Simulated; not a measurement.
**Magnetic state of GdRuC2 from several starts**

A self-consistent run ends on one state, which hangs on the start. Several orders of GdRuC2 are therefore started and their energies compared.

Method: PBEsol with U = 6 eV on Gd f; plane-wave spin-polarised DFT, collinear, default PAW files, self-consistent single point.

This is a report of a sequence of runs, with most program output left out.

In doubt: couplings from runs with rigid moments are approximate, which bears on exchange couplings and what follows from them.

### 1. Starting point

It takes space group Cmcm (No. 63, orthorhombic). The conventional cell has a = 4.367 Å, b = 9.302 Å, c = 5.200 Å, α = 90.00°, β = 90.00°, γ = 90.00°. Nearest to Gd lie 8 C at 2.59 to 2.84 Å. Nearest to Ru lie 4 C at 2.13 Å. C has 1 C at 1.37 Å and 2 Ru at 2.13 Å and 4 Gd at 2.59 to 2.84 Å nearest. Farther neighbours are not listed.

Coordinates:

```cif
data_structure
_symmetry_space_group_name_H-M 'Cmcm'
_symmetry_Int_Tables_number 63
_cell_length_a 4.3673
_cell_length_b 9.3024
_cell_length_c 5.1995
_cell_angle_alpha 90.000
_cell_angle_beta 90.000
_cell_angle_gamma 90.000
_cell_volume 211.24
loop_
_atom_site_label
_atom_site_type_symbol
_atom_site_symmetry_multiplicity
_atom_site_Wyckoff_symbol
_atom_site_fract_x
_atom_site_fract_y
_atom_site_fract_z
_atom_site_occupancy
Gd1 Gd 4 c 0.50000 0.31703 0.75000 1
Ru1 Ru 4 b 0.50000 0.00000 0.50000 1
C1 C 8 g 0.34293 0.41499 0.25000 1
```

### 2. Order 1, typed as ferro ++

The first start has every moment pointing the same way.

File input.yaml:

```yaml
crystal:
  lattice:
    - [2.1836742758, -4.65120197, 0.0]
    - [2.1836742758, 4.65120197, 0.0]
    - [0.0, 0.0, 5.1995430859]
  atoms:
    - { symbol: Gd, position: [0.1829743, 0.8170257, 0.25], spin: 7.0 }
    - { symbol: Gd, position: [0.8170257, 0.1829743, 0.75], spin: 7.0 }
    - { symbol: Ru, position: [0.5, 0.5, 0.0] }
    - { symbol: Ru, position: [0.5, 0.5, 0.5] }
    - { symbol: C, position: [0.92793297, 0.75792207, 0.75] }
    - { symbol: C, position: [0.75792207, 0.92793297, 0.25] }
    - { symbol: C, position: [0.07206703, 0.24207793, 0.25] }
    - { symbol: C, position: [0.24207793, 0.07206703, 0.75] }
magnetization:
  spin_polarized: true
kpoints:
  mp_grid: { grid: [10, 10, 8] }
hamiltonian:
  xc: pbesol
  hubbard:
    sites: [{ species: Gd, l: f, u_eff: 6.0 }]
    projectors: ortho-atomic
scf:
  occupations: { method: fermi_dirac, width: 0.05 }
  lower_state_search: "off"
checkpoint:
  write: ground.run
  compress: false
  write_wavefunctions: false
  write_every: 100000
```

The run is started by

```bash
dft run input.yaml --threads 4 --pin off --max-ram 8192MiB --backend cpu --events-out ev --progress --plain --runs-dir out
```

Wall time 32 s (4 threads of Intel Xeon at 2.60GHz (Ice Lake), shared host); peak memory 1.8 GiB.

Site moment by atom:

| atom | site moment (μB) |
| --- | --- |
| Gd1 | 6.98 |
| Gd2 | 6.98 |
| Ru3 | -0.16 |
| Ru4 | -0.16 |
| C5 | -0.01 |
| C6 | -0.01 |
| C7 | -0.01 |
| C8 | -0.01 |

The run ends ferromagnetic, with moments up to 6.98 μB.

### 3. Run 2 (antiferro +−)

Opposed moments come next; the k mesh has the same density, so that energies compare.

Changes to input.yaml since step 2:

```diff
@@ -7,3 +7,3 @@
     - { symbol: Gd, position: [0.1829743, 0.8170257, 0.25], spin: 7.0 }
-    - { symbol: Gd, position: [0.8170257, 0.1829743, 0.75], spin: 7.0 }
+    - { symbol: Gd, position: [0.8170257, 0.1829743, 0.75], spin: -7.0 }
     - { symbol: Ru, position: [0.5, 0.5, 0.0] }
```

Elapsed: 54 s, on 4 threads; peak memory 1.8 GiB.

Site moment by atom:

| atom | site moment (μB) |
| --- | --- |
| Gd1 | 6.96 |
| Gd2 | -6.96 |
| Ru3 | 0.00 |
| Ru4 | 0.00 |
| C5 | 0.00 |
| C6 | 0.00 |
| C7 | 0.00 |
| C8 | 0.00 |

The run ends antiferromagnetic, with moments up to 6.96 μB, 2.09 meV an atom above the first run in free energy.

### 4. Run 3 (antiferro q=(1/2,1/2,0) +−−+)

Wavevectors q are in fractions of the reciprocal vectors of the first cell as typed.

The cell is doubled to 16 atoms to hold this order.

input.yaml, the sections that differ from step 3:

```yaml
crystal:
  lattice:
    - [4.3673485516, -9.30240394, 0.0]
    - [4.3673485516, 0.0, 0.0]
    - [0.0, 0.0, 5.1995430859]
  atoms:
    - { symbol: Gd, position: [0.6829743, 0.8170257, 0.25], spin: 7.0 }
    - { symbol: Gd, position: [0.1829743, 0.8170257, 0.25], spin: -7.0 }
    - { symbol: Gd, position: [0.3170257, 0.1829743, 0.75], spin: -7.0 }
    - { symbol: Gd, position: [0.8170257, 0.1829743, 0.75], spin: 7.0 }
    - { symbol: Ru, position: [0.0, 0.5, 0.0] }
    - { symbol: Ru, position: [0.5, 0.5, 0.0] }
    - { symbol: Ru, position: [0.0, 0.5, 0.5] }
    - { symbol: Ru, position: [0.5, 0.5, 0.5] }
    - { symbol: C, position: [0.08500545, 0.75792207, 0.75] }
    - { symbol: C, position: [0.58500545, 0.75792207, 0.75] }
    - { symbol: C, position: [0.91499455, 0.92793297, 0.25] }
    - { symbol: C, position: [0.41499455, 0.92793297, 0.25] }
    - { symbol: C, position: [0.91499455, 0.24207793, 0.25] }
    - { symbol: C, position: [0.41499455, 0.24207793, 0.25] }
    - { symbol: C, position: [0.08500545, 0.07206703, 0.75] }
    - { symbol: C, position: [0.58500545, 0.07206703, 0.75] }
kpoints:
  mp_grid: { grid: [5, 10, 8] }
# magnetization, hamiltonian, scf, checkpoint: as in step 3
```

Run time: 43 s. Hardware: 4 threads; peak memory 3.6 GiB; 2.8 min of CPU time.

Site moment by atom:

| atom | site moment (μB) |
| --- | --- |
| Gd1 | 6.96 |
| Gd2 | -6.96 |
| Gd3 | -6.96 |
| Gd4 | 6.96 |
| Ru5 | 0.00 |
| Ru6 | 0.00 |
| Ru7 | 0.00 |
| Ru8 | 0.00 |
| C9 | 0.01 |
| C10 | -0.01 |
| C11 | -0.01 |
| C12 | 0.01 |
| C13 | -0.01 |
| C14 | 0.01 |
| C15 | 0.01 |
| C16 | -0.01 |

The run ends antiferromagnetic, with moments up to 6.96 μB, 1.69 meV an atom above the first run in free energy.

### 5. Run 4 (antiferro q=(1/2,1/2,1/2) +−+−)

The density is converged from the given moments; the state reached depends on that start.

The cell is doubled to 16 atoms to hold this order.

This run holds the same structure in another cell (c 5.200 → 7.310 Å, α 90.0 → 72.6°, β 90.0 → 45.3°).

input.yaml, the sections that differ from step 4:

```yaml
crystal:
  lattice:
    - [4.3673485516, -9.30240394, 0.0]
    - [4.3673485516, 0.0, 0.0]
    - [2.1836742758, -4.65120197, 5.1995430859]
  atoms:
    - { symbol: Gd, position: [0.5579743, 0.8170257, 0.25], spin: 7.0 }
    - { symbol: Gd, position: [0.0579743, 0.8170257, 0.25], spin: -7.0 }
    - { symbol: Gd, position: [0.9420257, 0.1829743, 0.75], spin: 7.0 }
    - { symbol: Gd, position: [0.4420257, 0.1829743, 0.75], spin: -7.0 }
    - { symbol: Ru, position: [0.0, 0.5, 0.0] }
    - { symbol: Ru, position: [0.5, 0.5, 0.0] }
    - { symbol: Ru, position: [0.75, 0.5, 0.5] }
    - { symbol: Ru, position: [0.25, 0.5, 0.5] }
    - { symbol: C, position: [0.71000545, 0.75792207, 0.75] }
    - { symbol: C, position: [0.21000545, 0.75792207, 0.75] }
    - { symbol: C, position: [0.78999455, 0.92793297, 0.25] }
    - { symbol: C, position: [0.28999455, 0.92793297, 0.25] }
    - { symbol: C, position: [0.78999455, 0.24207793, 0.25] }
    - { symbol: C, position: [0.28999455, 0.24207793, 0.25] }
    - { symbol: C, position: [0.71000545, 0.07206703, 0.75] }
    - { symbol: C, position: [0.21000545, 0.07206703, 0.75] }
kpoints:
  mp_grid: { grid: [9, 9, 9] }
# magnetization, hamiltonian, scf, checkpoint: as in step 4
```

Elapsed: 1.7 min, on 4 threads; peak memory 6.4 GiB.

The run ends antiferromagnetic, with moments up to 6.96 μB, 1.68 meV an atom above the first run in free energy.

### 6. Start 5: antiferro q=(1/2,1/2,0) +−+−

This order needs a doubled cell of 16 atoms.

input.yaml, the sections that differ from step 5:

```yaml
crystal:
  lattice:
    - [4.3673485516, -9.30240394, 0.0]
    - [4.3673485516, 0.0, 0.0]
    - [0.0, 0.0, 5.1995430859]
  atoms:
    - { symbol: Gd, position: [0.6829743, 0.8170257, 0.25], spin: 7.0 }
    - { symbol: Gd, position: [0.1829743, 0.8170257, 0.25], spin: -7.0 }
    - { symbol: Gd, position: [0.3170257, 0.1829743, 0.75], spin: 7.0 }
    - { symbol: Gd, position: [0.8170257, 0.1829743, 0.75], spin: -7.0 }
    - { symbol: Ru, position: [0.0, 0.5, 0.0] }
    - { symbol: Ru, position: [0.5, 0.5, 0.0] }
    - { symbol: Ru, position: [0.0, 0.5, 0.5] }
    - { symbol: Ru, position: [0.5, 0.5, 0.5] }
    - { symbol: C, position: [0.08500545, 0.75792207, 0.75] }
    - { symbol: C, position: [0.58500545, 0.75792207, 0.75] }
    - { symbol: C, position: [0.91499455, 0.92793297, 0.25] }
    - { symbol: C, position: [0.41499455, 0.92793297, 0.25] }
    - { symbol: C, position: [0.91499455, 0.24207793, 0.25] }
    - { symbol: C, position: [0.41499455, 0.24207793, 0.25] }
    - { symbol: C, position: [0.08500545, 0.07206703, 0.75] }
    - { symbol: C, position: [0.58500545, 0.07206703, 0.75] }
kpoints:
  mp_grid: { grid: [5, 10, 8] }
# magnetization, hamiltonian, scf, checkpoint: as in step 5
```

Wall time 47 s (4 threads); peak memory 3.6 GiB.

The run ends antiferromagnetic, with moments up to 6.97 μB, 1.08 meV an atom above the first run in free energy.

### 7. Energies of the orders

Lowest of the starts tried; no proof of the ground state. Ranking, by row:

| typed order | final state | order kept | energy over the lowest (meV an atom) | energy (meV a magnetic atom) | largest moment (μB) | net moment (μB a cell) | atoms |
| --- | --- | --- | --- | --- | --- | --- | --- |
| ferro ++ | ferromagnetic | yes | 0 | 0 | 6.975 | 13.96 | 8 |
| antiferro q=(1/2,1/2,0) +-+- | antiferromagnetic | yes | 1.078 | 4.312 | 6.967 | 0 | 16 |
| antiferro q=(1/2,1/2,1/2) +-+- | antiferromagnetic | yes | 1.683 | 6.732 | 6.965 | 0 | 16 |
| antiferro q=(1/2,1/2,0) +--+ | antiferromagnetic | yes | 1.692 | 6.768 | 6.964 | 0 | 16 |
| antiferro +- | antiferromagnetic | yes | 2.09 | 8.361 | 6.962 | 0 | 8 |

### 8. Do the couplings give these energies?

Couplings from a run on the lowest state (rigid moments), for some of the shells:

| pair | distance (Å) | mean J (meV) | range within the shell (meV) |
| --- | --- | --- | --- |
| Gd–Gd | 3.62 | 0.332 | 0 |
| Gd–Gd | 4.28 | 0.214 | 0 |
| Gd–Gd | 4.37 | 0.146 | 0 |
| Gd–Gd | 5.14 | 0.133 | 0 |
| Gd–Gd | 5.20 | -0.0599 | 0 |
| Gd–Gd | 6.12 | 0.179 | 0 |
| Gd–Gd | 6.45 | 0.180 | 0 |
| Gd–Gd | 6.79 | 0.0426 | 0 |
| Gd–Gd | 7.16 | 0.0463 | 0 |

With E = −Σ J e·e over ordered pairs, summed pair by pair out to 11.60 Å, the orders cost (meV a magnetic atom):

| typed order | self-consistent | from the couplings |
| --- | --- | --- |
| ferro ++ | 0.0 | 0.0 |
| antiferro q=(1/2,1/2,0) +-+- | 4.3 | 3.8 |
| antiferro q=(1/2,1/2,1/2) +-+- | 6.7 | 4.3 |
| antiferro q=(1/2,1/2,0) +--+ | 6.8 | 4.0 |
| antiferro +- | 8.4 | 6.2 |

### 9. Outcome

```yaml
lowest_state_found: ferromagnetic (typed ferro ++)
largest_site_moment_in_that_state: 6.98 μB
net_moment_a_cell_in_that_state: 14.0 μB
next_state: antiferromagnetic, 4.31 meV a magnetic atom higher
```

**Reading.** Of the runs that finished, the ferromagnetic state from the start «ferro ++» lies lowest, with moments up to 6.98 μB, 4.3 meV a magnetic atom below the next, an antiferromagnetic state. The moments on Gd change by no more than 1 % between the orders, so they keep their size. The couplings rank the orders otherwise than the self-consistent runs; why was not tested.

**Limits.** The k meshes of the cells are not all equivalent, which blurs small differences. Only free energies at a smearing of 0.05 eV are compared; with states at the Fermi level the differences shift at zero width. Only the starts of this study were tried, which is no proof of the ground state: further patterns and wavevectors are not in the ranking. The cell is a computed entry of a database, at its computed volume; whether it is the phase that this substance takes at low temperature was not checked, so the results belong to this structure alone. The program's own search for lower states was off in the run that this rests on. The 4f shell is half filled, so it carries no orbital moment to first order.

[Logs and program files are shortened in this print: banners, set-up blocks, solver, clock and traceback lines can be left out without a mark of their own.]

[Logs are printed without paths, hosts, clocks, repeated set-up lines and the standing remarks that a program may print on its own settings, such as how far it seeks lower states.]

[Hosts, paths, dates, database ids (printed as entryN), source tags and the programs' standing remarks are cut or masked in the printed files.]

[Where a cell is said to come from a database of computed structures, the database is the Materials Project.]
